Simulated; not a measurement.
# Na_i (void) (0) in a 80-atom cell of In2O3 (R-3c)

How does the lattice of In2O3 (R-3c) respond to Na_i (void) at charge 0, and which states lie at the filling edge? The model is a cell of 80 host atoms with 1 Na put in.

Method: plane-wave PAW DFT, r2SCAN; relaxation and single points of a defect supercell.

### 1. Set-up

The cell holds 81 atoms: 32 In, 48 O and 1 Na. Cell: a = 11.607 Å, b = 11.607 Å, c = 11.607 Å, α = 56.7°, β = 56.7°, γ = 56.7°. It derives from In2O3 (space group R-3c). Nearest the centre at fractional (0.267, 0.221, 0.262): Na81 at 0.00 Å, O8 at 2.10 Å, O7 at 2.10 Å, In1 at 2.10 Å, In3 at 2.10 Å, O6 at 2.31 Å, O10 at 2.31 Å, O9 at 2.50 Å.

Structure file:

```xyz
81
Lattice="5.5087 3.1804 9.7090 -5.5087 3.1804 9.7090 0.0000 -6.3609 9.7090" Properties=species:S:1:pos:R:3 pbc="T T T"
In    0.0000    0.0000    9.3634
In    0.0000    0.0000   12.4819
In    0.0000    0.0000    5.2001
In    0.0000    0.0000    2.0816
O    -1.9374   -0.1753    6.0681
O     0.8169    1.7655    6.0681
O     1.1205   -1.5902    6.0681
O     1.9374    0.1753    8.4954
O    -1.1205    1.5902    8.4954
O    -0.8169   -1.7655    8.4954
In    0.0000   -3.1804   14.2179
In    0.0000   -3.1804   17.3364
In    0.0000   -3.1804   10.0546
In    0.0000   -3.1804    6.9361
O    -1.9374   -3.3557   10.9226
O     0.8169   -1.4149   10.9226
O     1.1205   -4.7707   10.9226
O     1.9374   -3.0052   13.3499
O    -1.1205   -1.5902   13.3499
O    -0.8169   -4.9460   13.3499
In   -2.7543    1.5902   14.2179
In   -2.7543    1.5902   17.3364
In   -2.7543    1.5902   10.0546
In   -2.7543    1.5902    6.9361
O    -4.6918    1.4149   10.9226
O    -1.9374    3.3557   10.9226
O    -1.6338    0.0000   10.9226
O    -0.8169    1.7655   13.3499
O    -3.8749    3.1804   13.3499
O    -3.5713   -0.1753   13.3499
In   -2.7543   -1.5902   19.0724
In   -2.7543   -1.5902   22.1909
In   -2.7543   -1.5902   14.9091
In   -2.7543   -1.5902   11.7906
O    -4.6918   -1.7655   15.7771
O    -1.9374    0.1753   15.7771
O    -1.6338   -3.1804   15.7771
O    -0.8169   -1.4149   18.2044
O    -3.8749    0.0000   18.2044
O    -3.5713   -3.3557   18.2044
In    2.7543    1.5902   14.2179
In    2.7543    1.5902   17.3364
In    2.7543    1.5902   10.0546
In    2.7543    1.5902    6.9361
O     0.8169    1.4149   10.9226
O     3.5713    3.3557   10.9226
O     3.8749    0.0000   10.9226
O     4.6918    1.7655   13.3499
O     1.6338    3.1804   13.3499
O     1.9374   -0.1753   13.3499
In    2.7543   -1.5902   19.0724
In    2.7543   -1.5902   22.1909
In    2.7543   -1.5902   14.9091
In    2.7543   -1.5902   11.7906
O     0.8169   -1.7655   15.7771
O     3.5713    0.1753   15.7771
O     3.8749   -3.1804   15.7771
O     4.6918   -1.4149   18.2044
O     1.6338    0.0000   18.2044
O     1.9374   -3.3557   18.2044
In    0.0000    3.1804   19.0724
In    0.0000    3.1804   22.1909
In    0.0000    3.1804   14.9091
In    0.0000    3.1804   11.7906
O    -1.9374    3.0052   15.7771
O     0.8169    4.9460   15.7771
O     1.1205    1.5902   15.7771
O     1.9374    3.3557   18.2044
O    -1.1205    4.7707   18.2044
O    -0.8169    1.4149   18.2044
In    0.0000    0.0000   23.9269
In    0.0000    0.0000   27.0454
In    0.0000    0.0000   19.7636
In    0.0000    0.0000   16.6451
O    -1.9374   -0.1753   20.6316
O     0.8169    1.7655   20.6316
O     1.1205   -1.5902   20.6316
O     1.9374    0.1753   23.0589
O    -1.1205    1.5902   23.0589
O    -0.8169   -1.7655   23.0589
Na    0.2492   -0.1152    7.2817
```

The host's dielectric constants go in as inputs: (5.22, 5.22, 4.98) for the electrons alone, (12.14, 12.14, 15.15) with the ions, computed on the host (DFPT, PBEsol, on the r2SCAN cell), and a cell off the functional's own equilibrium shifts the ionic part.

The cell's shortest repeat is 11.0 Å.

Spin is on, and the cell's moment is fixed at 1 μB.

### 2. Relaxing the atoms, r2SCAN

Each atom starts 0.05 Å or so off its site in a random direction. Forces are taken at one point at (¼, ¼, ¼). The electron count is odd, so at least one spin is unpaired; this run locks the moment at 1 μB.

q0_M1.relax/input.yaml

```yaml
crystal:
  lattice:
    - [2.75434774, 1.59022343, 4.85449674]
    - [-2.75434774, 1.59022343, 4.85449674]
    - [0.0, -3.1804468, 4.85449676]
  atoms:
    - { symbol: In, position: [0.64293421, 0.64293421, 0.64293421] }
    - { symbol: In, position: [0.85706579, 0.85706579, 0.85706579] }
    - { symbol: In, position: [0.35706579, 0.35706579, 0.35706579] }
    - { symbol: In, position: [0.14293421, 0.14293421, 0.14293421] }
    - { symbol: O, position: [0.04658888, 0.75, 0.45341112] }
    - { symbol: O, position: [0.75, 0.45341112, 0.04658888] }
    - { symbol: O, position: [0.45341112, 0.04658888, 0.75] }
    - { symbol: O, position: [0.95341112, 0.25, 0.54658888] }
    - { symbol: O, position: [0.54658888, 0.95341112, 0.25] }
    - { symbol: O, position: [0.25, 0.54658888, 0.95341112] }
  supercell: [2, 2, 2]
  defects:
    - { interstitial: { symbol: Na, position: [0.266581, 0.22134, 0.262079] } }
basis:
  ecutwfc: 500
  xc_grid: 2
hamiltonian:
  xc: r2scan
  pseudopotentials: { kind: paw, paw: { folder: soft_1 } }
kpoints:
  mp_grid: { grid: [1, 1, 1], shift: [0.25, 0.25, 0.25] }
magnetization:
  spin_polarized: true
  initial_magnetization: 1
  spin_locking: { lock_magnetization: hard }
scf:
  occupations: { method: fixed }
  max_iter: 80
output:
  forces: true
  charged_corrections:
    epsilon: [5.22, 5.22, 4.98]
    static_epsilon: [12.14, 12.14, 15.15]
relax:
  f_tol: 0.02
  max_steps: 80
  random_displacement: { amplitude: 0.05, seed: 6513 }
checkpoint:
  write: "../q0_M1.relax.run"
  compress: false
  write_wavefunctions: true
  write_every: 100000
```

Started as:

```console
$ dft run input.yaml --threads 4 --pin off --max-ram 15073MiB --backend cpu --events-out ev --progress --plain --runs-dir out
```

Numbers of over 12 decimals in the logs are rounded to 6 here.

Output:

```text
[... repeated set-up lines and file paths are left out, and long positions are rounded to six places ...]
Warning: This run holds its total moment fixed (magnetization.spin_locking.lock_magnetization: hard) and mixes its density by anderson or broyden (scf.mixing.algorithm, typed or taken by auto). [...]
Engine: dft, aarch64-unknown-linux-gnu
Pseudopotentials: kind: paw
Pseudopotential: In, paw, valence charge 13, recommended cutoff 500 eV (meta_gga), soft_1/In.paw
Pseudopotential: O, paw, valence charge 6, recommended cutoff 500 eV (meta_gga), soft_1/O.paw
Pseudopotential: Na, paw, valence charge 9, recommended cutoff 500 eV (meta_gga), soft_1/Na.paw
Functional definition: r2SCAN
  parameter k0 = 0.174
  parameter k1 = 0.065
  parameter a1 = 4.9479
  exchange = r2scan_x(k0 = k0, k1 = k1, a1 = a1)
  correlation = r2scan_c
Crystal: 81 atoms, lattice volume = 1020.616 Å³
Basis set: ecut = 500 eV, 25859 PW (Γ), exchange–correlation on 180×180×180 points (8 copies of the dense FFT grid, shifted against one another)
Bands: 438, of which v1, the nominal top of the filled ones, is band 357 counted from 1 (356 counted from 0)
Symmetry: 1 space group operations
k-points: 1
Non-local potential: In, projectors of the file, l = 0: 2, l = 1: 2, l = 2: 2, l = 3: 1
Non-local potential: O, projectors of the file, l = 0: 2, l = 1: 2, l = 2: 1
Non-local potential: Na, projectors of the file, l = 0: 3, l = 1: 2, l = 2: 1
PAW form: soft (Blöchl's): semilocal exchange-correlation on the pseudo side does not see the compensation charge
PAW frozen core: In, regenerated for the run's functional (the file was generated under x = pbe(κ = 0.804, μ = 0.219515), c = pbe(β = 0.066725))
PAW frozen core: O, regenerated for the run's functional (the file was generated under x = pbe(κ = 0.804, μ = 0.219515), c = pbe(β = 0.066725))
PAW frozen core: Na, regenerated for the run's functional (the file was generated under x = pbe(κ = 0.804, μ = 0.219515), c = pbe(β = 0.066725))
PAW one-centre angular grid: In, 590 points (default); XC on 160 Gauss nodes
PAW one-centre angular grid: O, 302 points (default); XC on 160 Gauss nodes
PAW one-centre angular grid: Na, 302 points (default); XC on 317 of its mesh's 2451 points in the sphere
Initial density: superposition of atomic densities (chi_scale 0.1, normalization cell, long waves kept (reshape's long-wave potential 0.30 eV rms))
Starting moments: Σ|m| = 1 μB on 81 of 81 sites
Initial wavefunctions: pseudopotential atomic-orbital guess
Functional: x = r2scan, c = r2scan; τ floored in thin density (d = 2e-4 eV/Å³)
SCF iter   1: F=—  HF=-208383.967029 eV  |F-HF|=—  |Δ(HF+E_count)|=         —  Δρ=3.76e-2 (↑3.64e-2 ↓3.76e-2)  dr2=4.34e1  dr2_τ=9.31e-1  dr2_m=5.47e-3  M=1.000 μB ∫|m|=1.015 μB  β_m=1.20  ethr=3.10e-3  ⟨swp⟩=5.0  Hψ=2556  notcnv=0  defer=156
preconditioner: auto → Resta (q_TF=auto, 2.570 Å⁻¹)  ε∞=4.0  [insulator: Δε(μ)=1.737 eV  Ē_g=17.869 eV  n_scr=294 (ndim 8)  ℏωp=30.9 eV  f_vac=0.000  ε∞_Penn≈4.0]
spin=Collinear: Resta preconditioning applied to the charge; magnetization (m = ρ↑ − ρ↓) channel mixes plain (no charge-response kernel on spin).
SCF iter   2: F=—  HF=-208380.477195 eV  |F-HF|=—  |Δ(HF+E_count)|=    3.49e0  Δρ=2.59e-2 (↑2.59e-2 ↓2.59e-2)  dr2=2.08e1  dr2_τ=1.20e-1  dr2_m=2.17e-4  M=1.000 μB ∫|m|=1.066 μB  β_m=1.20  ethr=3.10e-3  ⟨swp⟩=2.0  Hψ=959  notcnv=0  defer=156  κ⁻¹=1.0e0(r=1)
SCF iter   3: F=—  HF=-208377.901728 eV  |F-HF|=—  |Δ(HF+E_count)|=    2.58e0  Δρ=8.85e-3 (↑8.74e-3 ↓8.85e-3)  dr2=2.11e0  dr2_τ=2.81e-2  dr2_m=4.40e-4  M=1.000 μB ∫|m|=1.090 μB  β_m=1.20  ethr=2.92e-3  ⟨swp⟩=2.5  Hψ=1450  notcnv=0  defer=158  κ⁻¹=7.2e-2(r=2)
SCF iter   4: F=—  HF=-208377.691119 eV  |F-HF|=—  |Δ(HF+E_count)|=   2.11e-1  Δρ=4.46e-3 (↑4.46e-3 ↓4.46e-3)  dr2=4.25e-1  dr2_τ=9.29e-3  dr2_m=6.23e-5  M=1.000 μB ∫|m|=1.086 μB  β_m=1.20  ethr=2.96e-4  ⟨swp⟩=2.5  Hψ=1678  notcnv=0  defer=156  κ⁻¹=6.6e-3(r=3)
SCF iter   5: F=—  HF=-208377.784817 eV  |F-HF|=—  |Δ(HF+E_count)|=   9.37e-2  Δρ=1.21e-3 (↑1.21e-3 ↓1.12e-3)  dr2=5.53e-2  dr2_τ=5.49e-4  dr2_m=1.19e-4  M=1.000 μB ∫|m|=1.081 μB  β_m=1.20  ethr=5.95e-5  ⟨swp⟩=2.0  Hψ=1447  notcnv=0  defer=159  κ⁻¹=4.3e-4(r=4)
SCF iter   6: F=—  HF=-208377.797142 eV  |F-HF|=—  |Δ(HF+E_count)|=   1.23e-2  Δρ=8.07e-4 (↑7.19e-4 ↓8.07e-4)  dr2=1.47e-2  dr2_τ=2.08e-4  dr2_m=6.91e-5  M=1.000 μB ∫|m|=1.086 μB  β_m=1.20  ethr=7.75e-6  ⟨swp⟩=2.5  Hψ=1440  notcnv=0  defer=159  κ⁻¹=3.0e-4(r=5)
SCF iter   7: F=—  HF=-208377.799603 eV  |F-HF|=—  |Δ(HF+E_count)|=   2.46e-3  Δρ=3.18e-4 (↑3.18e-4 ↓3.16e-4)  dr2=2.73e-3  dr2_τ=4.44e-5  dr2_m=1.26e-5  M=1.000 μB ∫|m|=1.084 μB  β_m=1.20  ethr=2.07e-6  ⟨swp⟩=2.0  Hψ=1343  notcnv=0  defer=159  κ⁻¹=4.8e-5(r=6)
SCF iter   8: F=—  HF=-208377.800769 eV  |F-HF|=—  |Δ(HF+E_count)|=   1.17e-3  Δρ=1.21e-4 (↑1.21e-4 ↓1.09e-4)  dr2=4.56e-4  dr2_τ=7.01e-6  dr2_m=5.26e-6  M=1.000 μB ∫|m|=1.084 μB  β_m=1.20  ethr=3.83e-7  ⟨swp⟩=2.5  Hψ=1589  notcnv=0  defer=159  κ⁻¹=1.2e-5(r=7)
SCF iter   9: F=—  HF=-208377.800992 eV  |F-HF|=—  |Δ(HF+E_count)|=   2.24e-4  Δρ=5.65e-5 (↑5.58e-5 ↓5.65e-5)  dr2=9.19e-5  dr2_τ=1.61e-6  dr2_m=1.80e-7  M=1.000 μB ∫|m|=1.084 μB  β_m=1.20  ethr=6.40e-8  ⟨swp⟩=2.0  Hψ=1443  notcnv=0  defer=159  κ⁻¹=2.1e-6(r=8)
SCF iter  10: F=—  HF=-208377.801017 eV  |F-HF|=—  |Δ(HF+E_count)|=   2.44e-5  Δρ=2.30e-5 (↑2.30e-5 ↓2.21e-5)  dr2=1.28e-5  dr2_τ=2.93e-7  dr2_m=1.02e-7  M=1.000 μB ∫|m|=1.084 μB  β_m=1.20  ethr=1.29e-8  ⟨swp⟩=2.0  Hψ=1443  notcnv=0  defer=159  κ⁻¹=1.0e-6(r=8)
SCF iter  11: F=-208377.801008 eV  HF=-208377.801009 eV  |F-HF|=1.42e-6  |Δ(HF+E_count)|=   7.64e-6  Δρ=1.37e-5 (↑1.35e-5 ↓1.37e-5)  dr2=5.01e-6  dr2_τ=8.70e-8  dr2_m=4.79e-9  M=1.000 μB ∫|m|=1.084 μB  ethr=1.40e-9  ⟨swp⟩=3.0  Hψ=2292  notcnv=0
SCF 1 converged in 11 iterations: F = -208377.801008 eV  dr2 = 5.01e-6
  greatest PAW one-centre occupation: 1.002 electrons in one spin orbital (limit 2), on the Na atom at site 80 (counted from 0), in its partial waves of l = 1
relax step   1: F+E_penalty+E_count = -208377.80100775 eV  Δ(F+E_penalty+E_count) = +0.000e0 eV  max|allowed force component| = 7.682e0 eV/Å  Δτ_max = 0.0000 Å  (11 SCF iters, dr2 threshold 1.00e-5 eV, accepted)
[... the SCF cycles and remarks between the steps are left out from here to the last step ...]
relax step   2: F+E_penalty+E_count = -208380.66686367 eV  Δ(F+E_penalty+E_count) = -2.866e0 eV  max|allowed force component| = 2.082e0 eV/Å  Δτ_max = 0.1949 Å  (9 SCF iters, dr2 threshold 1.00e-4 eV, accepted)
relax step   3: F+E_penalty+E_count = -208381.53868791 eV  Δ(F+E_penalty+E_count) = -8.718e-1 eV  max|allowed force component| = 6.515e-1 eV/Å  Δτ_max = 0.2000 Å  (9 SCF iters, dr2 threshold 1.00e-4 eV, accepted)
relax step   4: F+E_penalty+E_count = -208381.57370170 eV  Δ(F+E_penalty+E_count) = -3.501e-2 eV  max|allowed force component| = 3.565e-2 eV/Å  Δτ_max = 0.0356 Å  (6 SCF iters, dr2 threshold 3.12e-5 eV, accepted)
SCF iter   1: F=—  HF=-208381.571272 eV  |F-HF|=—  |Δ(HF+E_count)|=         —  Δρ=2.44e-4 (↑2.40e-4 ↓2.44e-4)  dr2=1.48e-3  dr2_τ=2.29e-3  dr2_m=3.05e-7  M=1.000 μB ∫|m|=1.083 μB  β_m=1.20  ethr=1.97e-6  ⟨swp⟩=5.0  Hψ=1960  notcnv=0  defer=159
SCF iter   2: F=—  HF=-208381.572759 eV  |F-HF|=—  |Δ(HF+E_count)|=   1.49e-3  Δρ=1.46e-4 (↑1.46e-4 ↓1.46e-4)  dr2=4.48e-4  dr2_τ=6.64e-6  dr2_m=1.23e-8  M=1.000 μB ∫|m|=1.083 μB  β_m=1.20  ethr=2.08e-7  ⟨swp⟩=2.0  Hψ=1661  notcnv=0  defer=159  κ⁻¹=1.0e0(r=1)
SCF iter   3: F=—  HF=-208381.572736 eV  |F-HF|=—  |Δ(HF+E_count)|=   2.27e-5  Δρ=7.84e-5 (↑7.82e-5 ↓7.84e-5)  dr2=1.25e-4  dr2_τ=2.47e-6  dr2_m=2.81e-9  M=1.000 μB ∫|m|=1.083 μB  β_m=1.20  ethr=6.29e-8  ⟨swp⟩=2.0  Hψ=1182  notcnv=0  defer=146  κ⁻¹=3.8e-2(r=2)
SCF iter   4: F=—  HF=-208381.572754 eV  |F-HF|=—  |Δ(HF+E_count)|=   1.74e-5  Δρ=2.27e-5 (↑2.25e-5 ↓2.27e-5)  dr2=1.77e-5  dr2_τ=2.43e-7  dr2_m=1.60e-9  M=1.000 μB ∫|m|=1.083 μB  β_m=1.20  ethr=1.75e-8  ⟨swp⟩=2.0  Hψ=1239  notcnv=0  defer=146  κ⁻¹=6.8e-4(r=3)
SCF iter   5: F=—  HF=-208381.574299 eV  |F-HF|=—  |Δ(HF+E_count)|=   1.55e-3  Δρ=1.16e-5 (↑1.16e-5 ↓1.14e-5)  dr2=5.41e-6  dr2_τ=6.61e-8  dr2_m=2.52e-9  M=1.000 μB ∫|m|=1.083 μB  β_m=1.20  ethr=2.48e-9  ⟨swp⟩=2.0  Hψ=1228  notcnv=0  defer=146  κ⁻¹=3.6e-4(r=4)
SCF iter   6: F=—  HF=-208381.574300 eV  |F-HF|=—  |Δ(HF+E_count)|=   1.09e-6  Δρ=2.97e-6 (↑2.97e-6 ↓2.97e-6)  dr2=2.37e-7  dr2_τ=4.25e-9  dr2_m=9.00e-10  M=1.000 μB ∫|m|=1.083 μB  β_m=1.20  ethr=7.58e-10  ⟨swp⟩=2.0  Hψ=1431  notcnv=0  defer=146  κ⁻¹=5.3e-5(r=5)
SCF iter   7: F=—  HF=-208381.574301 eV  |F-HF|=—  |Δ(HF+E_count)|=   3.41e-7  Δρ=1.82e-6 (↑1.80e-6 ↓1.82e-6)  dr2=6.43e-8  dr2_τ=1.70e-9  dr2_m=3.16e-10  M=1.000 μB ∫|m|=1.083 μB  β_m=1.20  ethr=1.40e-11  ⟨swp⟩=3.0  Hψ=2309  notcnv=0  κ⁻¹=6.2e-6(r=6)
SCF iter   8: F=-208381.574301 eV  HF=-208381.574301 eV  |F-HF|=5.56e-8  |Δ(HF+E_count)|=   2.15e-7  Δρ=1.03e-6 (↑1.03e-6 ↓9.83e-7)  dr2=2.01e-8  dr2_τ=4.41e-10  dr2_m=2.42e-10  M=1.000 μB ∫|m|=1.083 μB  ethr=9.02e-12  ⟨swp⟩=3.0  Hψ=2164  notcnv=0
SCF 5 converged in 8 iterations: F = -208381.574301 eV  dr2 = 2.01e-8
relax step   5: F+E_penalty+E_count = -208381.57430083 eV  Δ(F+E_penalty+E_count) = -5.991e-4 eV  max|allowed force component| = 1.122e-2 eV/Å  Δτ_max = 0.0064 Å  (8 SCF iters, accepted)
NSCF: frozen V_eff on 1 k-points
the band table was solved once a step of the walk had ended and its energy, with any forces and stress, was formed, with the checks that follow a solve (3401 applications of the Hamiltonian). They found nothing against the state; [...]
iter 1 solved again at ethr=2.81e-12 eV; its pass at ethr=3.10e-3 eV (dr2=2.00e-8 eV) is discarded
SCF iter   1: F=—  HF=-208381.574301 eV  |F-HF|=—  |Δ(HF+E_count)|=         —  Δρ=1.03e-6 (↑1.03e-6 ↓9.83e-7)  dr2=2.01e-8  dr2_τ=4.42e-10  dr2_m=2.41e-10  M=1.000 μB ∫|m|=1.083 μB  β_m=1.20  ethr=2.81e-12  ⟨swp⟩=2.0  Hψ=2988  notcnv=0
SCF iter   2: F=-208381.574301 eV  HF=-208381.574301 eV  |F-HF|=2.92e-8  |Δ(HF+E_count)|=   2.92e-8  Δρ=7.63e-7 (↑7.53e-7 ↓7.63e-7)  dr2=1.26e-8  dr2_τ=2.42e-10  dr2_m=1.17e-11  M=1.000 μB ∫|m|=1.083 μB  ethr=2.81e-12  ⟨swp⟩=2.0  Hψ=1597  notcnv=0
SCF 6 converged in 2 iterations: F = -208381.574301 eV  dr2 = 1.26e-8
NSCF: frozen V_eff on 1 k-points
the band table was solved once a step of the walk had ended and its energy, with any forces and stress, was formed, with the checks that follow a solve (2411 applications of the Hamiltonian). They found nothing against the state; [...]
SCF converged after 2 iterations
Stability not checked: this state was not tested for a lower state beside it, because the mixer in use, unlike msr1, does not test its closes by its own steps (another_mixer; see scf.mixing.algorithm and scf.lower_state_search)
Magnetization: 1.0000 μB (357.0000 up, 356.0000 down)
Absolute magnetization: 1.0523 μB (∫|ρ↑−ρ↓|, with the PAW one-centre terms)
Spin contamination: 0.0001 ħ² per cell (⟨S²⟩ above its minimum at these occupations)
Per-site moments (μB) at R_I (Å): [(0.00412244, 0.883544), (0.00437396, 0.865221), (0.00412209, 0.883513), [... 78 left out ...]
Free energy (F): -208381.574301 eV
Harris-Foulkes:  -208381.574301 eV  (|F-HF|=2.92e-8)
Internal energy: -208381.574301 eV  (E = F + TS)
E sigma→0 (E₀):  -208381.574301 eV
Fermi energy:    10.815917 (↑ 10.815917, ↓ 8.597439) eV
--- Per-component energies (eV) ---
  E_band       = -281.384569
  E_kinetic    = 15335.514030
  E_local      = -46010.097684  (includes V_loc(G=0)·N_el)
  E_nonlocal   = 13341.130601
  E_hartree    = 18069.048875
  E_xc         = -7608.193360
  E_vxc        = -7913.860171  (∫ρ·V_xc dr)
  E_paw        = -143910.568722  (= ΣΔE_a)
  E_vpaw       = -11682.866149  (= ΣTr[D̂ρ^β])
  E_aug_tail   = 0.009001  (compensation charges beyond the density's cutoff)
  E_vtau       = 510.689189  (kinetic-family band-sum trace: ∫τ·v_τ [+ j·A + Jᵃ·Aᵃ] dr)
  E_ewald      = -57627.755186
  E_core_change = 29.338145  (= ΣΔE_core)
  E_smearing   = -0.000000  (= −TS)
  E_closure    = -0.000000  (closes the sum)
  Σ components = -208381.574301   (vs F -208381.574301, Δ=0.00e0)
--- Forces (eV/Å), atoms counted from 1 ---
  atom   1  In     0.00037678    -0.00020395     0.01121476
  atom   2  In    -0.00050462    -0.00033421    -0.00403009
  atom   3  In     0.00061247     0.00060127    -0.00815413
  [... 1 atom left out ...]
  atom   5  O      0.00007571     0.00009927    -0.00055273
  atom   6  O      0.00011109    -0.00055487     0.00064212
  atom   7  O     -0.00090861     0.00061021    -0.00074753
  atom   8  O     -0.00072060     0.00026289     0.00009194
  atom   9  O      0.00067734    -0.00023157    -0.00031169
  atom  10  O     -0.00020264     0.00017441     0.00001665
  [... 11 atoms left out ...]
  atom  22  In     0.00064779    -0.00039246     0.00040741
  [... 58 atoms left out ...]
  atom  81  Na     0.00086361     0.00006831    -0.00048969
  max |Σ_I F_I| component: 2.68e-4 eV/Å
--- Band table (eV) ---
  k-point 0 ↑: bands = ["-42.7692", "-13.5229", "-13.2162", "-13.2162", [... 430 left out ...] "19.9991", "20.0176", "20.0779", "20.1249"]
  k-point 0 ↓: bands = ["-42.7682", "-13.5208", "-13.2148", "-13.2148", [... 430 left out ...] "20.0299", "20.0510", "20.1106", "20.1579"]
--- Relaxed structure (5 steps of the walk, 5 accepted, 0 SCFs on fresh bases) ---
  F+E_penalty+E_count = -208381.57430083 eV   max|allowed force component| = 1.122e-2 eV/Å
  atoms:
    - { symbol: In, position: [0.334717, 0.333967, 0.334205] }
    - { symbol: In, position: [0.436114, 0.435345, 0.435579] }
    - { symbol: In, position: [0.166058, 0.165284, 0.165543] }
    [... 1 atom left out ...]
    - { symbol: O, position: [0.030831, 0.366583, 0.221947] }
    - { symbol: O, position: [0.367353, 0.221706, 0.030303] }
    - { symbol: O, position: [0.222483, 0.030069, 0.366836] }
    - { symbol: O, position: [0.469962, 0.132675, 0.277796] }
    - { symbol: O, position: [0.278311, 0.469197, 0.132910] }
    - { symbol: O, position: [0.133431, 0.277552, 0.469436] }
    [... 11 atoms left out ...]
    - { symbol: In, position: [0.431808, 0.928297, 0.427206] }
    [... 58 atoms left out ...]
    - { symbol: Na, position: [0.250386, 0.249646, 0.249861] }
```

The job ended after 9.7 min (4 threads of Arm Neoverse V1, shared host; peak memory 6.7 GiB; 39 min of CPU time).

Step by step:

| step | energy less that of the first step (eV) | largest force component (eV/Å) |
| --- | --- | --- |
| 1 | 0.0000 | 7.6818 |
| 2 | -2.8659 | 2.0821 |
| 3 | -3.7377 | 0.6515 |
| 4 | -3.7727 | 0.0357 |
| 5 | -3.7733 | 0.0112 |

The atoms that moved most (Å, from the sites as typed, ahead of the random displacement, the mean shift of all atoms taken out):

| atom | dx | dy | dz | length |
| --- | --- | --- | --- | --- |
| In3 | 0.003 | -0.002 | -0.375 | 0.375 |
| In1 | 0.003 | -0.001 | 0.375 | 0.375 |
| Na81 | -0.246 | 0.114 | 0.000 | 0.271 |
| In4 | 0.003 | -0.002 | -0.209 | 0.209 |
| In2 | 0.003 | -0.001 | 0.209 | 0.209 |
| O45 | 0.077 | -0.007 | 0.161 | 0.178 |
| O29 | 0.035 | -0.069 | -0.161 | 0.178 |
| O20 | 0.045 | 0.060 | -0.161 | 0.177 |

The largest force component ends at 0.0112 eV/Å, within the tolerance of 0.02 eV/Å. The energy fell by 3.77 eV, counted from the randomly displaced start.

Neighbours of Na81 at the end:

| atom | distance (Å) |
| --- | --- |
| O5 | 2.250 |
| O9 | 2.250 |
| O6 | 2.251 |
| O7 | 2.251 |
| O10 | 2.251 |
| O8 | 2.251 |
| In1 | 2.456 |
| In3 | 2.456 |

[end of part 1 of 2]

[Logs are printed without paths, hosts, clocks, repeated set-up lines and the standing remarks that a program may print on its own settings, such as how far it seeks lower states.]

[Hosts, paths, dates, database ids (printed as entryN), source tags and the programs' standing remarks are cut or masked in the printed files.]

[A defect's name tells the site on which it was built; relaxed atoms can leave that site.]

[For some hosts the program warned that the k-mesh of the response run may be too coarse for force constants and the static dielectric constant; such warnings are not shown here.]
